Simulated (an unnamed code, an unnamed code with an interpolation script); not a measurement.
**K2SnCl6 (Fm-3m): what limits a Wannier interpolation of GW**

Aim: vary the Wannier model and the GW settings for K2SnCl6 (Fm-3m) and see what the interpolated bands lose.

Program: the unnamed code. Level of theory: maximally localised Wannier functions, PBEsol, plane waves, PAW; PAW set soft_1. Results are calculated unless marked as measured.

The database entry behind the starting cell is an old determination (1935), so it need not match the best structure at ambient conditions.

## 1. The starting structure

The structure is cubic, space group Fm-3m (No. 225). Conventional cell: a = 9.983 Å, b = 9.983 Å, c = 9.983 Å, α = 90.00°, β = 90.00°, γ = 90.00°. Nearest to K lie 12 Cl at 3.53 Å. Sn has 6 Cl at 2.45 Å nearest. Nearest to Cl lie 1 Sn at 2.45 Å and 4 K at 3.53 Å. Farther neighbours and most contacts between anions are not listed.

The cell and positions come from the Crystallography Open Database and are kept as given unless a step says otherwise.

## 2. Wannier model on 8×8×8

input.yaml reads:

```yaml
crystal:
  lattice:
    - [0.0, 4.9915, 4.9915]
    - [4.9915, 0.0, 4.9915]
    - [4.9915, 4.9915, 0.0]
  atoms:
    - { symbol: K, position: [0.25, 0.25, 0.25] }
    - { symbol: K, position: [0.75, 0.75, 0.75] }
    - { symbol: Sn, position: [0.0, 0.0, 0.0] }
    - { symbol: Cl, position: [0.755, 0.245, 0.245] }
    - { symbol: Cl, position: [0.245, 0.755, 0.245] }
    - { symbol: Cl, position: [0.245, 0.755, 0.755] }
    - { symbol: Cl, position: [0.755, 0.245, 0.755] }
    - { symbol: Cl, position: [0.245, 0.245, 0.755] }
    - { symbol: Cl, position: [0.755, 0.755, 0.245] }
kpoints:
  mp_grid: { grid: [4, 4, 4] }
hamiltonian:
  xc: pbesol
  pseudopotentials: { kind: paw, paw: { folder: soft_1 }, xc_functional: pbe }
scf:
  occupations: { method: fixed }
  n_extra_bands: 132
output:
  wannier:
    kmesh: [8, 8, 8]
    projections:
      - { species: Cl, l: p, shell: 3 }
      - { species: K, l: s, shell: 4 }
      - { species: Sn, l: p, shell: 5 }
    minimise: true
    write_hr: true
    seedname: w
    conv_tol: 1.0e-06
    max_iter: 20000
    stability_check: false
    disentanglement:
      window: [-0.33, 12.16]
      frozen_window: [-0.33, 7.43]
      conv_tol: 1.0e-08
```

Launch:

```bash
$ dft run input.yaml --threads 2 --pin off --max-ram 92160MiB --backend cuda --events-out ev --progress --plain --runs-dir out --devices 1 --max-vram 13GiB
```

Numbers of over 12 decimals in the logs are rounded to 6 here.

The program printed:

```text
scf.n_extra_bands = 132 over 37 filled bands (N_el = 74.0): the run solves 169 bands
GPUs: using 1 of 1 available (devices: 1).
Engine: dft, x86_64-unknown-linux-gnu
Pseudopotentials: kind: paw
Pseudopotential: K, paw, valence charge 9, recommended cutoff 420 eV (normal), soft_1/K.paw
Pseudopotential: Sn, paw, valence charge 14, recommended cutoff 420 eV (normal), soft_1/Sn.paw
Pseudopotential: Cl, paw, valence charge 7, recommended cutoff 420 eV (normal), soft_1/Cl.paw
Functional definition: PBEsol
  exchange = pbesol_x
  correlation = pbesol_c
device memory: the entry about to start is reckoned to put 4.0 GiB on a device that reports 44.7 GiB free (of which the cap on the GPU budget leaves the run 13.0 GiB)
GPU FFT provider: cuFFT
GPU libraries: cuBLAS 13.8.2, cuFFT 12.4.0, cuSOLVER 12.3.4
Crystal: 9 atoms, lattice volume = 248.727 Å³
Basis set: ecut = 420 eV, 4909 PW (Γ)
Bands: 169, of which v1, the nominal top of the filled ones, is band 37 counted from 1 (36 counted from 0)
Symmetry: 48 space group operations
Space group: Fm-3m (ITA 225), of the structure as read, at distance tolerance 6.3e-5 Å
k-points: 8 of 64
Non-local potential: K, projectors of the file, l = 0: 3, l = 1: 2, l = 2: 2
Non-local potential: Sn, projectors of the file, l = 0: 2, l = 1: 2, l = 2: 2, l = 3: 1
Non-local potential: Cl, projectors of the file, l = 0: 2, l = 1: 2, l = 2: 1
PAW form: soft (Blöchl's): semilocal exchange-correlation on the pseudo side does not see the compensation charge
PAW frozen core: K, regenerated for the run's functional, and the local potential with it (the file was generated under x = pbe(κ = 0.804, μ = 0.219515), c = pbe(β = 0.066725))
PAW frozen core: Sn, regenerated for the run's functional, and the local potential with it (the file was generated under x = pbe(κ = 0.804, μ = 0.219515), c = pbe(β = 0.066725))
PAW frozen core: Cl, regenerated for the run's functional, and the local potential with it (the file was generated under x = pbe(κ = 0.804, μ = 0.219515), c = pbe(β = 0.066725))
PAW one-centre angular grid: K, 110 points (default); XC on 64 Gauss nodes
PAW one-centre angular grid: Sn, 590 points (default); XC on 64 Gauss nodes
PAW one-centre angular grid: Cl, 110 points (default); XC on 64 Gauss nodes
Initial density: superposition of atomic densities (chi_scale 0.1, normalization cell, long waves kept (reshape's long-wave potential 0.01 eV rms))
Initial wavefunctions: pseudopotential atomic-orbital guess
GPU buffer pool allocated for 110592 grid points (all kernels)
GPU transforms: local potential and band sums: pruned to the plane-wave sphere, on 48×48×48
Functional: x = pbesol(κ = 0.804, μ = 0.123457), c = pbesol(β = 0.046)
SCF iter   1: F=—  HF=-15363.310406 eV  |F-HF|=—  |Δ(HF+E_count)|=         —  Δρ=4.24e-2  dr2=7.49e0  ethr=3.10e-3  ⟨swp⟩=4.2  Hψ=4798  notcnv=0  defer=1018
preconditioner: auto → Resta (q_TF=auto, 2.229 Å⁻¹)  ε∞=1.5  [insulator: Δε(μ)=2.349 eV  Ē_g=26.864 eV  n_scr=58 (ndim 8)  ℏωp=18.2 eV  f_vac=0.003  ε∞_Penn≈1.5]
SCF iter   2: F=—  HF=-15360.286188 eV  |F-HF|=—  |Δ(HF+E_count)|=    3.02e0  Δρ=1.31e-2  dr2=8.55e-1  ethr=3.10e-3  ⟨swp⟩=2.0  Hψ=1909  notcnv=0  defer=1003
SCF iter   3: F=—  HF=-15359.955687 eV  |F-HF|=—  |Δ(HF+E_count)|=   3.31e-1  Δρ=6.52e-3  dr2=1.51e-1  ethr=1.16e-3  ⟨swp⟩=2.4  Hψ=583  notcnv=0  defer=1037
SCF iter   4: F=—  HF=-15359.907419 eV  |F-HF|=—  |Δ(HF+E_count)|=   4.83e-2  Δρ=2.17e-3  dr2=1.04e-2  ethr=2.04e-4  ⟨swp⟩=2.0  Hψ=1586  notcnv=0  defer=1035
SCF iter   5: F=—  HF=-15359.907250 eV  |F-HF|=—  |Δ(HF+E_count)|=   1.69e-4  Δρ=4.51e-4  dr2=6.77e-4  ethr=1.41e-5  ⟨swp⟩=2.5  Hψ=563  notcnv=0  defer=1039
SCF iter   6: F=—  HF=-15359.907331 eV  |F-HF|=—  |Δ(HF+E_count)|=   8.07e-5  Δρ=1.33e-4  dr2=4.21e-5  ethr=9.15e-7  ⟨swp⟩=2.0  Hψ=547  notcnv=0  defer=1039
SCF iter   7: F=—  HF=-15359.907675 eV  |F-HF|=—  |Δ(HF+E_count)|=   3.44e-4  Δρ=2.34e-5  dr2=1.05e-6  ethr=5.69e-8  ⟨swp⟩=2.0  Hψ=705  notcnv=0  defer=1019
SCF iter   8: F=-15359.907676 eV  HF=-15359.907676 eV  |F-HF|=4.20e-9  |Δ(HF+E_count)|=   9.67e-7  Δρ=3.05e-6  dr2=2.71e-8  ethr=1.35e-10  ⟨swp⟩=22.2  Hψ=16859  notcnv=0
SCF 1 converged in 8 iterations: F = -15359.907676 eV  dr2 = 2.71e-8
[...]
device memory: the entry about to start is reckoned to put 4.6 GiB (of the 4.7 GiB reckoned in all, the device holds 0.1 GiB already) on a device that reports 44.6 GiB free (of which the cap on the GPU budget leaves the run 12.9 GiB)
NSCF: frozen V_eff on 8 k-points
[...]
device memory: the entry about to start is reckoned to put 3.4 GiB on a device that reports 44.7 GiB free (of which the cap on the GPU budget leaves the run 13.0 GiB)
NSCF: frozen V_eff on 32 k-points
the Wannier pass solved 32 of the 512 points of its mesh, and has the states at the others by symmetry: states obtained by the crystal's operations at points that were solved too leave a residual of 4.20e-13 eV (read by the count's bands and the next), within 5.56e-6 eV
SCF converged after 8 iterations
Free energy (F): -15359.907676 eV
Harris-Foulkes:  -15359.907676 eV  (|F-HF|=4.20e-9)
Internal energy: -15359.907676 eV  (E = F + TS)
E sigma→0 (E₀):  -15359.907676 eV
Fermi energy:    2.111920 eV
--- Per-component energies (eV) ---
  E_band       = -511.028598
  E_kinetic    = 1592.187080
  E_local      = -4352.075889  (includes V_loc(G=0)·N_el)
  E_nonlocal   = 364.146542
  E_hartree    = 1697.396984
  E_xc         = -1029.176543
  E_vxc        = -1103.337725  (∫ρ·V_xc dr)
  E_paw        = -9672.850651  (= ΣΔE_a)
  E_vpaw       = -406.742061  (= ΣTr[D̂ρ^β])
  E_aug_tail   = 0.000928  (compensation charges beyond the density's cutoff)
  E_ewald      = -3960.507331
  E_core_change = 0.971203  (= ΣΔE_core)
  E_smearing   = -0.000000  (= −TS)
  E_closure    = 0.000000  (closes the sum)
  Σ components = -15359.907676   (vs F -15359.907676, Δ=0.00e0)
--- Band table (eV; the first three rows and the last of 8) ---
  k-point 0: bands = [... 33 lower, 1.5832, 2.1119, 2.1119, 2.1119, 4.4304, 7.4338, 8.4542, 8.4542, ... 128 higher]
  k-point 1: bands = [... 33 lower, 1.6087, 1.9485, 1.9485, 1.9957, 4.9123, 7.9811, 8.3613, 8.9955, ... 128 higher]
  k-point 2: bands = [... 33 lower, 1.6244, 1.8057, 1.8367, 1.8367, 5.3783, 8.1746, 8.9617, 9.1563, ... 128 higher]
  k-point 7: bands = [... 33 lower, 1.3665, 1.4853, 1.7815, 1.7815, 5.6690, 9.1639, 9.5385, 9.5385, ... 128 higher]
```

Elapsed: 28 s, on 1 × NVIDIA H100 80GB HBM3 (shared by 6 runs) with 2 threads of AMD EPYC 7R13 (Zen 3), shared host; peak memory 2.7 GiB.

The run ended with an error after its SCF cycle had converged; no result of it is taken.

## 3. Wannier model on 8×8×8

Localised functions give a small Hamiltonian that interpolates between mesh points at no cost.

Changes to input.yaml since step 2:

```diff
@@ -37,4 +37,4 @@
     disentanglement:
-      window: [-0.33, 12.16]
-      frozen_window: [-0.33, 7.43]
+      window: [-0.33, 16.58]
+      frozen_window: [-0.33, 8.43]
       conv_tol: 1.0e-08
```

The program printed:

```text
[...]
GPUs: using 1 of 1 available (devices: 1).
[...]
GPU FFT provider: cuFFT
GPU libraries: cuBLAS 13.8.2, cuFFT 12.4.0, cuSOLVER 12.3.4
Crystal: 9 atoms, lattice volume = 248.727 Å³
Basis set: ecut = 420 eV, 4909 PW (Γ)
Bands: 169, of which v1, the nominal top of the filled ones, is band 37 counted from 1 (36 counted from 0)
Symmetry: 48 space group operations
[...]
k-points: 8 of 64
[...]
GPU buffer pool allocated for 110592 grid points (all kernels)
[...]
SCF iter   1: F=—  HF=-15363.310406 eV  |F-HF|=—  |Δ(HF+E_count)|=         —  Δρ=4.24e-2  dr2=7.49e0  ethr=3.10e-3  ⟨swp⟩=4.2  Hψ=4798  notcnv=0  defer=1018
[...]
SCF iter   8: F=-15359.907676 eV  HF=-15359.907676 eV  |F-HF|=4.20e-9  |Δ(HF+E_count)|=   9.67e-7  Δρ=3.05e-6  dr2=2.71e-8  ethr=1.35e-10  ⟨swp⟩=22.2  Hψ=16859  notcnv=0
SCF 1 converged in 8 iterations: F = -15359.907676 eV  dr2 = 2.71e-8
[...]
NSCF: frozen V_eff on 8 k-points
[...]
SCF converged after 8 iterations
Free energy (F): -15359.907676 eV
[...]
Internal energy: -15359.907676 eV  (E = F + TS)
E sigma→0 (E₀):  -15359.907676 eV
Fermi energy:    2.111920 eV
[...]
--- Band table (eV; the first three rows and the last of 8) ---
  k-point 0: bands = [... 33 lower, 1.5832, 2.1119, 2.1119, 2.1119, 4.4304, 7.4338, 8.4542, 8.4542, ... 128 higher]
  k-point 1: bands = [... 33 lower, 1.6087, 1.9485, 1.9485, 1.9957, 4.9123, 7.9811, 8.3613, 8.9955, ... 128 higher]
  k-point 2: bands = [... 33 lower, 1.6244, 1.8057, 1.8367, 1.8367, 5.3783, 8.1746, 8.9617, 9.1563, ... 128 higher]
  k-point 7: bands = [... 33 lower, 1.3665, 1.4853, 1.7815, 1.7815, 5.6690, 9.1639, 9.5385, 9.5385, ... 128 higher]
Wannier search: line search 1 of at most 20000: gauge-dependent spread (as the search counts it) 99.0876173 Å², largest recent change 2.2e1 Å² against conv_tol 1.0e-6 Å², 0 stops escaped
[...]
WARN: <dir> 596 periodic images of 596 elements of H(R) lie 4.88e-4 to 1.95e-3 Å beyond their element's nearest image, near the 9.77e-4 Å window within which an element is shared among its images; whether they share it moves the interpolated H(k) by 3.7e-3 eV (Frobenius norm, root mean square over the Brillouin zone); at the model's own mesh points H(k) does not change
```

Elapsed: 57 s, on 1 × NVIDIA H100 80GB HBM3 (shared by 6 runs) with 2 threads; peak memory 2.9 GiB; 60 s of CPU time.

Numbers from this step:

```yaml
gauge_invariant_spread: 61.95 Å²
diagonal_spread: 0.01060 Å²
off_diagonal_spread: 3.483 Å²
total_spread: 65.44 Å²
least_projectability: 1.12e-6
localisation_steps: 268
disentanglement_steps: 3416
r_m_s_interpolation_error: 8.73e-4 eV
r_m_s_error_near_the_gap: 9.12e-4 eV
```

Near the gap the model misses directly solved bands by 0.9 meV r.m.s. and by 19 meV at most in the window tested. This tests the starting bands, not the corrections carried with them.

Frozen up to 6.32 eV; above it the model need not follow the bands. The electronic bands at the labelled points (eV, zero at the valence-band top):

```csv
point,band 34,band 35,band 36,band 37,band 38,band 39,band 40,band 41
Γ,-0.53,0.00,0.00,0.00,2.32,5.32,6.70,6.70
halfway,-0.61,-0.36,-0.36,-0.01,2.95,6.05,7.00,7.01
X,-0.66,-0.66,-0.65,-0.02,3.54,7.33,7.34,7.68
halfway,-0.71,-0.69,-0.62,-0.06,3.55,7.26,7.40,7.67
U,-0.70,-0.57,-0.57,-0.15,3.53,7.07,7.55,7.60
jump to K,-0.70,-0.57,-0.57,-0.15,3.53,7.07,7.55,7.60
halfway,-0.49,-0.28,-0.24,-0.15,2.98,6.10,6.61,7.05
Γ,-0.53,0.00,0.00,0.00,2.32,5.32,6.70,6.70
halfway,-0.50,-0.16,-0.16,-0.12,2.80,5.87,6.25,7.21
L,-0.49,-0.31,-0.28,-0.28,3.27,6.06,7.06,7.65
halfway,-0.57,-0.55,-0.31,-0.30,3.41,6.59,7.40,7.60
W,-0.75,-0.63,-0.33,-0.33,3.56,7.24,7.51,7.53
halfway,-0.72,-0.64,-0.63,-0.10,3.55,7.29,7.39,7.65
X,-0.66,-0.66,-0.65,-0.02,3.54,7.33,7.34,7.68
```

The same for Kohn-Sham, solved directly:

```csv
point,band 34,band 35,band 36,band 37,band 38,band 39,band 40,band 41
Γ,-0.53,0.00,0.00,0.00,2.32,5.32,6.34,6.34
X,-0.66,-0.66,-0.65,-0.02,3.54,7.18,7.18,7.25
U,-0.70,-0.57,-0.57,-0.15,3.53,6.87,7.42,7.49
K,-0.70,-0.57,-0.57,-0.15,3.53,6.87,7.42,7.49
Γ,-0.53,0.00,0.00,0.00,2.32,5.32,6.34,6.34
L,-0.49,-0.31,-0.28,-0.28,3.27,6.06,6.85,7.04
W,-0.75,-0.63,-0.33,-0.33,3.56,7.05,7.43,7.43
X,-0.66,-0.66,-0.65,-0.02,3.54,7.18,7.18,7.25
```

## 4. Wannier model on 4×4×4

Changes to input.yaml since step 3:

```diff
@@ -25,3 +25,3 @@
   wannier:
-    kmesh: [8, 8, 8]
+    kmesh: [4, 4, 4]
     projections:
```

The program printed:

```text
[...]
GPUs: using 1 of 1 available (devices: 1).
[...]
GPU FFT provider: cuFFT
GPU libraries: cuBLAS 13.8.2, cuFFT 12.4.0, cuSOLVER 12.3.4
Crystal: 9 atoms, lattice volume = 248.727 Å³
Basis set: ecut = 420 eV, 4909 PW (Γ)
Bands: 169, of which v1, the nominal top of the filled ones, is band 37 counted from 1 (36 counted from 0)
Symmetry: 48 space group operations
[...]
k-points: 8 of 64
[...]
GPU buffer pool allocated for 110592 grid points (all kernels)
[...]
SCF iter   1: F=—  HF=-15363.310406 eV  |F-HF|=—  |Δ(HF+E_count)|=         —  Δρ=4.24e-2  dr2=7.49e0  ethr=3.10e-3  ⟨swp⟩=4.2  Hψ=4798  notcnv=0  defer=1018
[...]
SCF iter   8: F=-15359.907676 eV  HF=-15359.907676 eV  |F-HF|=4.20e-9  |Δ(HF+E_count)|=   9.67e-7  Δρ=3.05e-6  dr2=2.71e-8  ethr=1.35e-10  ⟨swp⟩=22.2  Hψ=16859  notcnv=0
SCF 1 converged in 8 iterations: F = -15359.907676 eV  dr2 = 2.71e-8
[...]
SCF converged after 8 iterations
Free energy (F): -15359.907676 eV
[...]
Internal energy: -15359.907676 eV  (E = F + TS)
E sigma→0 (E₀):  -15359.907676 eV
Fermi energy:    2.111920 eV
[...]
--- Band table (eV; the first three rows and the last of 8) ---
  k-point 0: bands = [... 33 lower, 1.5832, 2.1119, 2.1119, 2.1119, 4.4304, 7.4338, 8.4542, 8.4542, ... 128 higher]
  k-point 1: bands = [... 33 lower, 1.6087, 1.9485, 1.9485, 1.9957, 4.9123, 7.9811, 8.3613, 8.9955, ... 128 higher]
  k-point 2: bands = [... 33 lower, 1.6244, 1.8057, 1.8367, 1.8367, 5.3783, 8.1746, 8.9617, 9.1563, ... 128 higher]
  k-point 7: bands = [... 33 lower, 1.3665, 1.4853, 1.7815, 1.7815, 5.6690, 9.1639, 9.5385, 9.5385, ... 128 higher]
[...]
```

Run time: 36 s. Hardware: 1 × NVIDIA H100 80GB HBM3 (shared by 6 runs) with 2 threads; peak memory 1.2 GiB.

Numbers from this step:

```
gauge-invariant spread     : 57.87 Å²
diagonal spread            : 0.01029 Å²
off-diagonal spread        : 3.599 Å²
total spread               : 61.48 Å²
least projectability       : 1.40e-6
localisation steps         : 144
disentanglement steps      : 2335
r.m.s. interpolation error : 0.007423 eV
r.m.s. error near the gap  : 0.007754 eV
```

Near the gap the model misses directly solved bands by 7.8 meV r.m.s. and by 97 meV at most in the window tested. This tests the starting bands, not the corrections carried with them.

Frozen up to 6.32 eV; above it the model need not follow the bands. The electronic bands at the labelled points (eV, zero at the valence-band top; v1 is the highest filled band, c1 the lowest empty one):

```csv
point,v4,v3,v2,v1,c1,c2,c3,c4
Γ,-0.53,0.00,0.00,0.00,2.32,5.32,6.55,6.64
halfway,-0.61,-0.36,-0.36,-0.01,2.95,6.05,6.97,7.02
X,-0.66,-0.66,-0.65,-0.02,3.54,7.35,7.36,7.68
halfway,-0.72,-0.68,-0.62,-0.06,3.54,7.32,7.40,7.67
U,-0.70,-0.57,-0.57,-0.15,3.53,7.21,7.53,7.62
jump to K,-0.70,-0.57,-0.57,-0.15,3.53,7.21,7.53,7.62
halfway,-0.49,-0.28,-0.24,-0.15,2.98,6.23,6.62,7.05
Γ,-0.53,0.00,0.00,0.00,2.32,5.32,6.55,6.64
halfway,-0.50,-0.16,-0.16,-0.12,2.80,5.87,6.25,7.18
L,-0.49,-0.31,-0.28,-0.28,3.27,6.06,7.16,7.68
halfway,-0.57,-0.55,-0.31,-0.30,3.41,6.77,7.48,7.64
W,-0.75,-0.63,-0.33,-0.33,3.56,7.31,7.53,7.54
halfway,-0.71,-0.64,-0.63,-0.10,3.55,7.33,7.40,7.65
X,-0.66,-0.66,-0.65,-0.02,3.54,7.35,7.36,7.68
```

The same for Kohn-Sham, solved directly:

```csv
point,v4,v3,v2,v1,c1,c2,c3,c4
Γ,-0.53,0.00,0.00,0.00,2.32,5.32,6.34,6.34
X,-0.66,-0.66,-0.65,-0.02,3.54,7.18,7.18,7.25
U,-0.70,-0.57,-0.57,-0.15,3.53,6.87,7.42,7.49
K,-0.70,-0.57,-0.57,-0.15,3.53,6.87,7.42,7.49
Γ,-0.53,0.00,0.00,0.00,2.32,5.32,6.34,6.34
L,-0.49,-0.31,-0.28,-0.28,3.27,6.06,6.85,7.04
W,-0.75,-0.63,-0.33,-0.33,3.56,7.05,7.43,7.43
X,-0.66,-0.66,-0.65,-0.02,3.54,7.18,7.18,7.25
```

## 5. A faulty Wannier input

This step: maximally localised Wannier functions, PBEsol, plane waves, PAW.

Changes to input.yaml since step 4:

```diff
@@ -34,3 +34,3 @@
     conv_tol: 1.0e-06
-    max_iter: 20000
+    max_iter: 3
     stability_check: false
```

Launch:

```bash
$ dft run input.yaml --threads 2 --pin off --max-ram 92160MiB --backend cpu --events-out ev --progress --plain --runs-dir out
```

The program printed:

```text
Error: invalid value for `output.wannier.max_iter`: must be ≥ 5; got 3
```

Elapsed: 0.16 s, on 2 threads; peak memory 0.08 GiB.

The input was rejected at the start.

The program's message: “Error: invalid value for `output.wannier.max_iter`: must be ≥ 5; got 3”

The fault put into this input: too few iterations.

## 6. G0W0: 4×4×4 mesh, 1037 empty bands, screening to 150 eV, PAW set soft_1 files

G0W0 replaces the xc potential by the self-energy, built once from these orbitals. Only a window of levels is corrected, while the sums run over the empty bands that the input names.

This step: G0W0 on PBEsol, plane waves, PAW; PAW set soft_1.

input.yaml, the sections that differ from step 5:

```yaml
scf:
  occupations: { method: fixed }
gw:
  n_empty_bands: 1037
  ecut_chi: 150.0
  qp_bands: [v14, c5]
  screening: { model: contour_deformation }
# crystal, kpoints, hamiltonian: as in step 5
# output: removed
```

Launch:

```bash
$ dft run input.yaml --threads 2 --pin off --max-ram 92160MiB --backend cuda --events-out ev --progress --plain --runs-dir out --devices 1 --max-vram 13GiB
```

The program printed:

```text
GPUs: using 1 of 1 available (devices: 1).
[...]
GPU FFT provider: cuFFT
GPU libraries: cuBLAS 13.8.2, cuFFT 12.4.0, cuSOLVER 12.3.4
Crystal: 9 atoms, lattice volume = 248.727 Å³
Basis set: ecut = 420 eV, 4909 PW (Γ)
Bands: 46, of which v1, the nominal top of the filled ones, is band 37 counted from 1 (36 counted from 0)
Symmetry: 48 space group operations
[...]
k-points: 8 of 64
[...]
7    25      0.0892   -19.4500     3.2678   -14.5686  0.7456    -1.6376    -1.5243  root ?
[...]
7    39      9.1639    -8.6944    -4.1620   -13.9579  0.8206    10.2656    10.2655  root
     7    40      9.5385    -8.8356    -4.3601   -14.3957  0.8173    10.7576    10.7385  root
     7    41      9.5385    -8.8356    -4.3601   -14.3957  0.8173    10.7576    10.7385  root
     7    42      9.8733    -5.7277    -3.7267   -10.3498  0.8331    10.7788    10.7686  root
[key lines of the parts left out:]
SCF converged after 9 iterations
Free energy (F): -15359.907676 eV
Fermi energy:    2.111929 eV
```

Elapsed: 2.2 min, on 1 × NVIDIA H100 80GB HBM3 (shared by 6 runs) with 2 threads; peak memory 2.8 GiB; 3.5 min of CPU time.

The G0W0 gap on the mesh is 4.817 eV.

(Part 1 of 2 ends here.)

[Paths, hosts, dates, memory and timing lines, banners, echoed tables and standing remarks are left out of the program output.]

[Logs are printed without paths, hosts, clocks, repeated set-up lines and the standing remarks that a program may print on its own settings, such as how far it seeks lower states.]

[Runs of the session that timed out or met a known fault of the program may be left out.]

[Hosts, paths, dates, database ids (printed as entryN), source tags and the programs' standing remarks are cut or masked in the printed files.]
